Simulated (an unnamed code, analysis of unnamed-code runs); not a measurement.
# Zero-phonon line of the H2 (N-V-N)- centre in diamond (HSE06 on PBE structures)

How near does this set-up come to the measured zero-phonon line? Subject: H2 (N-V-N)- centre in diamond. Set-up: HSE06 on PBE structures, 216-site cell, PBE lattice, 420 eV, k: the zone centre alone. The model is a cell of 216 host atoms with 1 site emptied, N put on another atom's site and N put on another atom's site. The excitation energy is a difference of total energies with one electron moved up within one spin channel. Exact exchange opens the gap, stiffens bonds and lessens the self-interaction error, at many times the cost.

Measured beforehand: Zero-phonon line: 1.25 eV, by optical spectroscopy, quoted from literature (“NV- - N+ pair centre in 1b diamond”, 2018, arxiv:1807.08889).

Program: the unnamed code. Level of theory: plane-wave PAW DFT, PBE; relaxation of all atoms of a defect supercell. Results are calculated unless marked as measured.

**1. The structure**

The cell holds 215 atoms: 213 C and 2 N. Cell: a = 10.715 Å, b = 10.715 Å, c = 10.715 Å, α = 90.0°, β = 90.0°, γ = 90.0°. It derives from C (space group Fd-3m). Nearest the centre at fractional (0.500, 0.500, 0.500): N108 at 1.55 Å, N109 at 1.55 Å, C110 at 1.55 Å, C111 at 1.55 Å, C105 at 2.53 Å, C106 at 2.53 Å, C128 at 2.53 Å, C113 at 2.53 Å. The cell carries charge −1.

The host's primitive cell comes from a first run (plane-wave PAW DFT, PBE; relaxation of the host's cell and atoms): vectors of 2.525, 2.525 and 2.525 Å. That is 5.69 Å³ an atom, 0.4 % over the diffraction cell's volume. The supercell is built on it.

**2. Relaxation, charge −1**

Every later number rests on the structure around the defect, so the atoms are relaxed at the host's lattice first.

File relax/input.yaml:

```yaml
relax:
  f_tol: 0.02
  max_steps: 80
  random_displacement: { amplitude: 0.02, seed: 924 }
crystal:
  lattice:
    - [10.71474525, 0.0, 0.0]
    - [0.0, 10.71474525, 0.0]
    - [0.0, 0.0, 10.71474525]
  atoms:
    - { symbol: C, position: [0.0, 0.0, 0.166666667] }
    - { symbol: C, position: [0.0, 0.166666667, 0.0] }
    - { symbol: C, position: [0.166666667, 0.0, 0.0] }
    - { symbol: C, position: [0.166666667, 0.166666667, 0.166666667] }
    - { symbol: C, position: [0.083333333, 0.083333333, 0.25] }
    - { symbol: C, position: [0.083333333, 0.25, 0.083333333] }
    - { symbol: C, position: [0.25, 0.083333333, 0.083333333] }
    - { symbol: C, position: [0.25, 0.25, 0.25] }
    - { symbol: C, position: [0.0, 0.0, 0.5] }
    - { symbol: C, position: [0.0, 0.166666667, 0.333333333] }
    - { symbol: C, position: [0.166666667, 0.0, 0.333333333] }
    - { symbol: C, position: [0.166666667, 0.166666667, 0.5] }
    - { symbol: C, position: [0.083333333, 0.083333333, 0.583333333] }
    - { symbol: C, position: [0.083333333, 0.25, 0.416666667] }
    - { symbol: C, position: [0.25, 0.083333333, 0.416666667] }
    - { symbol: C, position: [0.25, 0.25, 0.583333333] }
    - { symbol: C, position: [0.0, 0.0, 0.833333333] }
    - { symbol: C, position: [0.0, 0.166666667, 0.666666667] }
    - { symbol: C, position: [0.166666667, 0.0, 0.666666667] }
    - { symbol: C, position: [0.166666667, 0.166666667, 0.833333333] }
    - { symbol: C, position: [0.083333333, 0.083333333, 0.916666667] }
    - { symbol: C, position: [0.083333333, 0.25, 0.75] }
    - { symbol: C, position: [0.25, 0.083333333, 0.75] }
    - { symbol: C, position: [0.25, 0.25, 0.916666667] }
    - { symbol: C, position: [0.0, 0.333333333, 0.166666667] }
    - { symbol: C, position: [0.0, 0.5, 0.0] }
    - { symbol: C, position: [0.166666667, 0.333333333, 0.0] }
    - { symbol: C, position: [0.166666667, 0.5, 0.166666667] }
    - { symbol: C, position: [0.083333333, 0.416666667, 0.25] }
    - { symbol: C, position: [0.083333333, 0.583333333, 0.083333333] }
[... 77 lines left out ...]
    - { symbol: "N", position: [0.416666667, 0.416666667, 0.583333333] }
    - { symbol: "N", position: [0.416666667, 0.583333333, 0.416666667] }
[... 98 lines left out ...]
    - { symbol: C, position: [0.666666667, 0.666666667, 0.833333333] }
    - { symbol: C, position: [0.666666667, 0.833333333, 0.666666667] }
    - { symbol: C, position: [0.833333333, 0.666666667, 0.666666667] }
    - { symbol: C, position: [0.833333333, 0.833333333, 0.833333333] }
    - { symbol: C, position: [0.75, 0.75, 0.916666667] }
    - { symbol: C, position: [0.75, 0.916666667, 0.75] }
    - { symbol: C, position: [0.916666667, 0.75, 0.75] }
    - { symbol: C, position: [0.916666667, 0.916666667, 0.916666667] }
total_charge: -1
basis:
  ecutwfc: 420
  xc_grid: 2
hamiltonian:
  xc: pbe
kpoints:
  mp_grid: { grid: [1, 1, 1] }
magnetization:
  spin_polarized: true
  initial_magnetization: 1
  spin_locking: { lock_magnetization: hard }
scf:
  occupations: { method: fermi_dirac, width: 0.01 }
  max_iter: 120
output:
  forces: true
checkpoint:
  write: "../relax.run"
  compress: false
  write_wavefunctions: true
  write_every: 100000
```

The run is started by

```sh
> dft run input.yaml --threads 32 --pin off --max-ram 84787MiB --backend cuda --events-out ev --progress --plain --runs-dir out --max-vram 78GiB
```

Numbers of over 12 decimals in the logs are rounded to 6 here.

Output:

```text
[... repeated set-up lines and file paths are left out, and long positions are rounded to six places ...]
Engine: dft, aarch64-unknown-linux-gnu
Pseudopotentials: kind: paw
Pseudopotential: C, paw, valence charge 4, recommended cutoff 420 eV (normal), C.paw
Pseudopotential: N, paw, valence charge 5, recommended cutoff 420 eV (normal), N.paw
Functional definition: PBE
  parameter kappa = 0.804
  parameter beta = 0.066725
  exchange = pbe_x(kappa = kappa, mu = beta*pi^2/3)
  correlation = pbe_c(beta = beta)
[...]
Crystal: 215 atoms, lattice volume = 1230.115 Å³
Basis set: ecut = 420 eV, 23871 PW (Γ), exchange–correlation on 144×144×144 points (8 copies of the dense FFT grid, shifted against one another)
Bands: 647, of which v1, the nominal top of the filled ones, is band 432 counted from 1 (431 counted from 0)
Symmetry: 1 space group operations
k-points: 1
Non-local potential: C, projectors of the file, l = 0: 2, l = 1: 2, l = 2: 1
Non-local potential: N, projectors of the file, l = 0: 2, l = 1: 2, l = 2: 1
PAW form: soft (Blöchl's): semilocal exchange-correlation on the pseudo side does not see the compensation charge
PAW one-centre angular grid: C, 110 points (default); XC on 64 Gauss nodes
PAW one-centre angular grid: N, 110 points (default); XC on 64 Gauss nodes
Initial density: superposition of atomic densities (chi_scale 0.1, normalization cell, long waves kept (reshape's long-wave potential 0.35 eV rms))
Starting moments: Σ|m| = 1 μB on 215 of 215 sites
Initial wavefunctions: pseudopotential atomic-orbital guess
[...]
Functional: x = pbe(κ = 0.804, μ = 0.219515), c = pbe(β = 0.066725)
SCF iter   1: F=—  HF=-54219.958901 eV  |Δ(HF+E_count)|=         —  Δρ=7.02e-2 (↑7.02e-2 ↓6.99e-2)  dr2=1.75e2  dr2_m=2.56e-1  M=1.000 μB ∫|m|=1.004 μB  Hψ=5244
preconditioner: auto → Resta (q_TF=auto, 2.572 Å⁻¹)  ε∞=4.3  [insulator: Δε(μ)=0.403 eV  Ē_g=17.013 eV  σ=0.010 eV  W_gap=1.00  n_scr=364 (ndim 8)  ℏωp=31.1 eV  f_vac=0.000  D(μ)=0.00/eV (n_scr^D=0)  ε∞_Penn≈4.3]
spin=Collinear: Resta preconditioning applied to the charge; magnetization (m = ρ↑ − ρ↓) channel mixes plain (no charge-response kernel on spin).
SCF iter   2: F=—  HF=-54194.003263 eV  |Δ(HF+E_count)|=    2.60e1  Δρ=5.12e-2 (↑5.12e-2 ↓5.10e-2)  dr2=9.40e1  dr2_m=1.39e-1  M=1.000 μB ∫|m|=1.018 μB  Hψ=2366
[...]
SCF iter   9: F=-54164.688335 eV  HF=-54164.688335 eV  |Δ(HF+E_count)|=   5.18e-6  Δρ=2.26e-6 (↑2.26e-6 ↓2.11e-6)  dr2=1.20e-7  dr2_m=4.16e-9  M=1.000 μB ∫|m|=1.148 μB  Hψ=3041
SCF 1 converged in 9 iterations: F = -54164.688335 eV  dr2 = 1.20e-7
  greatest PAW one-centre occupation: 0.796 electrons in one spin orbital (limit 2), on the N atom at site 107 (counted from 0), in its partial waves of l = 0
relax step   1: F+E_penalty+E_count = -54164.68833527 eV  Δ(F+E_penalty+E_count) = +0.000e0 eV  max|allowed force component| = 2.978e0 eV/Å  Δτ_max = 0.0000 Å  (9 SCF iters, dr2 threshold 1.00e-5 eV, accepted)
[... the SCF cycles and remarks between the steps are left out from here to the last step ...]
relax step   2: F+E_penalty+E_count = -54166.99072732 eV  Δ(F+E_penalty+E_count) = -2.302e0 eV  max|allowed force component| = 1.056e0 eV/Å  Δτ_max = 0.1225 Å  (6 SCF iters, dr2 threshold 1.00e-4 eV, accepted)
relax step   3: F+E_penalty+E_count = -54167.57683573 eV  Δ(F+E_penalty+E_count) = -5.861e-1 eV  max|allowed force component| = 7.045e-1 eV/Å  Δτ_max = 0.0580 Å  (6 SCF iters, dr2 threshold 6.97e-5 eV, accepted)
relax step   4: F+E_penalty+E_count = -54167.61248803 eV  Δ(F+E_penalty+E_count) = -3.565e-2 eV  max|allowed force component| = 3.782e-1 eV/Å  Δτ_max = 0.0362 Å  (4 SCF iters, dr2 threshold 6.24e-5 eV, accepted)
relax step   5: F+E_penalty+E_count = -54167.62529636 eV  Δ(F+E_penalty+E_count) = -1.281e-2 eV  max|allowed force component| = 2.966e-2 eV/Å  Δτ_max = 0.0236 Å  (4 SCF iters, dr2 threshold 4.12e-5 eV, accepted)
relax step   6: F+E_penalty+E_count = -54167.62529737 eV  Δ(F+E_penalty+E_count) = -1.013e-6 eV  max|allowed force component| = 2.952e-2 eV/Å  Δτ_max = 0.0000 Å  (4 SCF iters, accepted)
[...]
SCF iter   1: F=—  HF=-54167.624824 eV  |Δ(HF+E_count)|=         —  Δρ=8.28e-5 (↑8.28e-5 ↓8.14e-5)  dr2=1.74e-4  dr2_m=8.74e-7  M=1.000 μB ∫|m|=1.158 μB  Hψ=2983
[...]
SCF iter   2: F=—  HF=-54167.624802 eV  |Δ(HF+E_count)|=   2.19e-5  Δρ=5.78e-5 (↑5.78e-5 ↓5.67e-5)  dr2=7.97e-5  dr2_m=4.80e-7  M=1.000 μB ∫|m|=1.158 μB  Hψ=1588
SCF iter   3: F=—  HF=-54167.625525 eV  |Δ(HF+E_count)|=   7.23e-4  Δρ=6.98e-6 (↑6.98e-6 ↓6.92e-6)  dr2=1.28e-6  dr2_m=1.11e-8  M=1.000 μB ∫|m|=1.158 μB  Hψ=1737
iter 4 did not close the SCF: its close was put off for a magnetic moment that had not settled (scf_convergence_deferred on its scf_iter line)
SCF iter   4: F=-54167.625525 eV  HF=-54167.625525 eV  |Δ(HF+E_count)|=   1.52e-7  Δρ=2.00e-6 (↑1.96e-6 ↓2.00e-6)  dr2=9.82e-8  dr2_m=1.08e-9  M=1.000 μB ∫|m|=1.158 μB  Hψ=3604
SCF iter   5: F=-54167.625525 eV  HF=-54167.625525 eV  |Δ(HF+E_count)|=   2.62e-8  Δρ=4.99e-7 (↑4.68e-7 ↓4.99e-7)  dr2=8.37e-9  dr2_m=9.32e-11  M=1.000 μB ∫|m|=1.158 μB  Hψ=3039
SCF 7 converged in 5 iterations: F = -54167.625525 eV  dr2 = 8.37e-9
relax step   7: F+E_penalty+E_count = -54167.62552459 eV  Δ(F+E_penalty+E_count) = -2.272e-4 eV  max|allowed force component| = 8.066e-3 eV/Å  Δτ_max = 0.0018 Å  (5 SCF iters, accepted)
[...]
NSCF: frozen V_eff on 1 k-points
the band table was solved once a step of the walk had ended and its energy, with any forces and stress, was formed, with the checks that follow a solve (6546 applications of the Hamiltonian). They found nothing against the state; [...]
SCF converged after 5 iterations
Magnetization: 1.0000 μB (432.0000 up, 431.0000 down)
Absolute magnetization: 1.1587 μB (∫|ρ↑−ρ↓|, with the PAW one-centre terms)
Spin contamination: 0.0052 ħ² per cell (⟨S²⟩ above its minimum at these occupations)
Per-site moments (μB) at R_I (Å): [(6.119277350204744e-6, 0.637730), (6.121689873938962e-6, 0.637732), (1.1047200851813826e-5, 0.637710), [... 6 left out ...]
Free energy (F): -54167.625525 eV
Harris-Foulkes:  -54167.625525 eV  (|F-HF|=9.97e-10)
Internal energy: -54167.625525 eV  (E = F + TS)
E sigma→0 (E₀):  -54167.625525 eV
Fermi energy:    15.962613 (↑ 16.382379, ↓ 15.740503) eV
--- Per-component energies (eV) ---
  E_band       = 3629.792170
  E_kinetic    = 19916.978811
  E_local      = -13600.563634  (includes V_loc(G=0)·N_el)
  E_nonlocal   = 5766.014921
  E_hartree    = 3019.804688
  E_xc         = -10497.269162
  E_vxc        = -13035.437234  (∫ρ·V_xc dr)
  E_paw        = -21388.373864  (= ΣΔE_a)
  E_vpaw       = -1456.812296  (= ΣTr[D̂ρ^β])
  E_aug_tail   = 0.002135  (compensation charges beyond the density's cutoff)
  E_ewald      = -37384.219419
  E_smearing   = -0.000000  (= −TS)
  E_closure    = -0.000000  (closes the sum)
  E_deformation_potential = -21.358073  (in the stress; not in F)
  Σ components = -54167.625525   (vs F -54167.625525, Δ=0.00e0)
--- Forces (eV/Å), atoms counted from 1 ---
  atom   1  C      0.00018361    -0.00013904     0.00025740
  atom   2  C      0.00024044     0.00011853    -0.00007050
  [... 4 atoms left out ...]
  [... 209 more lines of this table ...]
  max |Σ_I F_I| component: 2.33e-5 eV/Å
--- Band table (eV) ---
  k-point 0 ↑: bands = ["-8.3525", "-7.5262", "-7.4673", "-7.3156", "-7.3143", "-7.2603", "-7.2093", "-6.7236", "-6.6034", "-6.3213", [... rest cut ...]
  k-point 0 ↓: bands = ["-8.3501", "-7.5242", "-7.4663", "-7.3144", "-7.3129", "-7.2559", "-7.2039", "-6.7226", "-6.6012", "-6.3209", [... rest cut ...]
--- Relaxed structure (7 steps of the walk, 7 accepted, 0 SCFs on fresh bases) ---
  F+E_penalty+E_count = -54167.62552459 eV   max|allowed force component| = 8.066e-3 eV/Å
  atoms:
    - { symbol: C, position: [-3.402408708063785e-5, 9.372350284695892e-5, 0.166755] }
    - { symbol: C, position: [-3.433065855166156e-5, 0.166645, 0.000204] }
    [... 4 atoms left out ...]
  [... 209 more lines of this table ...]
```

The job ended after 9.9 s (1 × NVIDIA GB200 with 32 threads of Arm Neoverse V2, shared host; peak memory 1.8 GiB; 42 s of CPU time).

The steps of the relaxation:

```csv
step,energy less that of the first step (eV),largest force component (eV/Å)
1,0.0000,2.9782
2,-2.3024,1.0557
3,-2.8885,0.7045
4,-2.9242,0.3782
5,-2.9370,0.0297
6,-2.9370,0.0295
7,-2.9372,0.0081
```

The atoms that moved most (Å, from the sites as typed, ahead of the random displacement):

```csv
atom,dx,dy,dz,length
N109,-0.082,0.081,-0.081,0.141
N108,-0.082,-0.081,0.081,0.141
C110,0.079,-0.037,-0.037,0.095
C111,0.079,0.037,0.037,0.095
C138,0.018,-0.032,-0.032,0.049
C107,0.018,0.032,0.032,0.049
C128,0.005,-0.007,-0.044,0.045
C106,0.005,0.044,0.007,0.045
```

Neighbours of the ideal centre at the end:

```csv
atom,distance (Å)
C110,1.635
C111,1.635
N109,1.687
N108,1.688
C107,2.480
C138,2.480
C200,2.514
C177,2.514
C176,2.515
C185,2.515
C106,2.517
C128,2.517
C105,2.518
C113,2.518
C130,2.519
C114,2.520
```

This step gave:

- free energy: -54167.6255 eV
- total moment: 1 μB
- integral of the absolute spin density: 1.159 μB
- spin contamination: 0.005177

The relaxation ends 14 meV an atom lower than the displaced start, with a largest force component of 0.0081 eV/Å.

**3. Ground state**

Both spins' levels are needed to pick the two between which the electron moves, so the ground state is solved with empty bands.

This step: plane-wave PAW DFT, HSE06; single point of a defect supercell on the structure relaxed with PBE.

File ground/input.yaml:

```yaml
crystal:
  lattice:
    - [10.71474525, 0.0, 0.0]
    - [0.0, 10.71474525, 0.0]
    - [0.0, 0.0, 10.71474525]
  atoms:
    - { symbol: C, position: [-3.4024e-05, 9.3724e-05, 0.166754943] }
    - { symbol: C, position: [-3.4331e-05, 0.166645189, 0.000204159] }
    - { symbol: C, position: [0.166713206, -4.6416e-05, 6.2965e-05] }
    - { symbol: C, position: [0.166932794, 0.167002581, 0.167112958] }
    - { symbol: C, position: [0.083466841, 0.083572661, 0.250183416] }
    - { symbol: C, position: [0.083466011, 0.250072648, 0.083684749] }
    - { symbol: C, position: [0.250094106, 0.08352554, 0.083636661] }
    - { symbol: C, position: [0.250575186, 0.250669402, 0.250780895] }
    - { symbol: C, position: [0.000117456, -4.7252e-05, 0.500063108] }
    - { symbol: C, position: [0.000252129, 0.166854628, 0.333456853] }
    - { symbol: C, position: [0.16676251, 0.000322426, 0.333381874] }
    - { symbol: C, position: [0.166327127, 0.166244127, 0.500371662] }
    - { symbol: C, position: [0.083220981, 0.082966683, 0.583453176] }
    - { symbol: C, position: [0.083760254, 0.250274749, 0.417058934] }
    - { symbol: C, position: [0.250179725, 0.083616546, 0.416972375] }
    - { symbol: C, position: [0.248820698, 0.248893703, 0.583774643] }
    - { symbol: C, position: [-3.4246e-05, -0.000187194, 0.833371589] }
    - { symbol: C, position: [-0.00010611, 0.166418452, 0.666864513] }
    - { symbol: C, position: [0.166762156, -0.000416325, 0.666744282] }
    - { symbol: C, position: [0.166608224, 0.166394481, 0.833621381] }
    - { symbol: C, position: [0.083282235, 0.083191568, 0.916825336] }
    - { symbol: C, position: [0.083023573, 0.249636919, 0.750379055] }
    - { symbol: C, position: [0.24990617, 0.082821337, 0.750226108] }
    - { symbol: C, position: [0.249906327, 0.249789546, 0.917194787] }
    - { symbol: C, position: [0.000252978, 0.333346137, 0.166964884] }
    - { symbol: C, position: [0.000119284, 0.49995387, 6.2065e-05] }
    - { symbol: C, position: [0.166762914, 0.333272091, 0.000433141] }
    - { symbol: C, position: [0.16632795, 0.500262298, 0.166353] }
    - { symbol: C, position: [0.083759798, 0.416948595, 0.25038597] }
    - { symbol: C, position: [0.083221319, 0.583342491, 0.083076032] }
[... 77 lines left out ...]
    - { symbol: "N", position: [0.409033885, 0.409044928, 0.590973421] }
    - { symbol: "N", position: [0.409031696, 0.590866827, 0.409151816] }
[... 98 lines left out ...]
    - { symbol: C, position: [0.666770491, 0.666357288, 0.83312451] }
    - { symbol: C, position: [0.666771874, 0.833015719, 0.666466262] }
    - { symbol: C, position: [0.833532991, 0.666536057, 0.666645645] }
    - { symbol: C, position: [0.833303379, 0.833158062, 0.833268318] }
    - { symbol: C, position: [0.749911395, 0.749833832, 0.916639192] }
    - { symbol: C, position: [0.749912711, 0.91653087, 0.749942816] }
    - { symbol: C, position: [0.916839207, 0.749802537, 0.749912936] }
    - { symbol: C, position: [0.916602389, 0.916543213, 0.916652934] }
total_charge: -1
basis:
  ecutwfc: 420
  xc_grid: 2
hamiltonian:
  xc: hse06
kpoints:
  mp_grid: { grid: [1, 1, 1] }
magnetization:
  spin_polarized: true
  initial_magnetization: 1
  spin_locking: { lock_magnetization: hard }
scf:
  occupations: { method: fermi_dirac, width: 0.01 }
  max_iter: 120
  n_extra_bands: 20
  lower_state_search: "off"
output:
  forces: true
  eigenvalues: true
checkpoint:
  read: "../relax.run"
  write: "../ground.run"
  compress: false
  write_wavefunctions: true
  write_every: 100000
```

Output:

```text
[...]
Warning: the atoms were moved onto the symmetric positions of the space group found under crystal.symmetry.tolerance 1.0e-5 (fractional; [...]
Warning: the band count 452 (scf.n_extra_bands) hosts the net moment |M| = 1.0000 μB (N_el = 863) but caps the reachable moment at 2·n_bands − N_el = 41.0000 μB, below the 647 bands that the automatic rule leaves for it — a moment growing past the seed, or [...]
Warning: checkpoint.read: the run can stay near the saved state's solution: 74 site(s) moved relative to the saved geometry (max |Δs| = 6.040e-6 fractional); [...]
Warning: checkpoint.read: hamiltonian.xc differs: saved pbe, current hse06; the SCF iterates under this deck's functional from the saved state
[...]
this state was not tested for a lower state beside it, because the functional holds exact exchange (a hybrid, or Hartree-Fock), whose exchange loop this test does not read (fock_operator); [...]
hybrid SCF converged: 2 outer / 14 inner (+3 warm-up), last move |dexx| = 3.83e-6 eV, tail = 6.86e-9 eV
Magnetization: 1.0000 μB (432.0000 up, 431.0000 down)
Absolute magnetization: 1.2352 μB (∫|ρ↑−ρ↓|, with the PAW one-centre terms)
[...]
Per-site moments (μB) at R_I (Å): [(-3.839285934403185e-6, 0.637732), (-3.839285934401543e-6, 0.637732), (7.017107477585058e-6, 0.637710), [... 6 left out ...]
Free energy (F): -54182.523410 eV
[...]
Internal energy: -54182.523410 eV  (E = F + TS)
E sigma→0 (E₀):  -54182.523410 eV
Fermi energy:    15.868098 (↑ 16.287019, ↓ 15.867267) eV
[...]
--- Forces (eV/Å), atoms counted from 1 ---
  atom   1  C      0.00053071    -0.00005694    -0.00029572
  atom   2  C      0.00053071    -0.00029572    -0.00005694
  [... 4 atoms left out ...]
  [... 209 more lines of this table ...]
  max |Σ_I F_I| component: 3.81e-6 eV/Å
--- Band table (eV) ---
[...]
```

It took 18 s on 1 × NVIDIA GB200 with 32 threads; peak memory 2.6 GiB.

Numbers from this step:

* free energy: -54182.5234 eV
* total moment: 1 μB
* integral of the absolute spin density: 1.235 μB
* spin contamination: 0.009544

(Continued in part 2 of 3.)

[Logs are printed without paths, hosts, clocks, repeated set-up lines and the standing remarks that a program may print on its own settings, such as how far it seeks lower states.]

[Hosts, paths, dates, database ids (printed as entryN), source tags and the programs' standing remarks are cut or masked in the printed files.]

[For some hosts the program warned that the k-mesh of the response run may be too coarse for force constants and the static dielectric constant; such warnings are not shown here.]
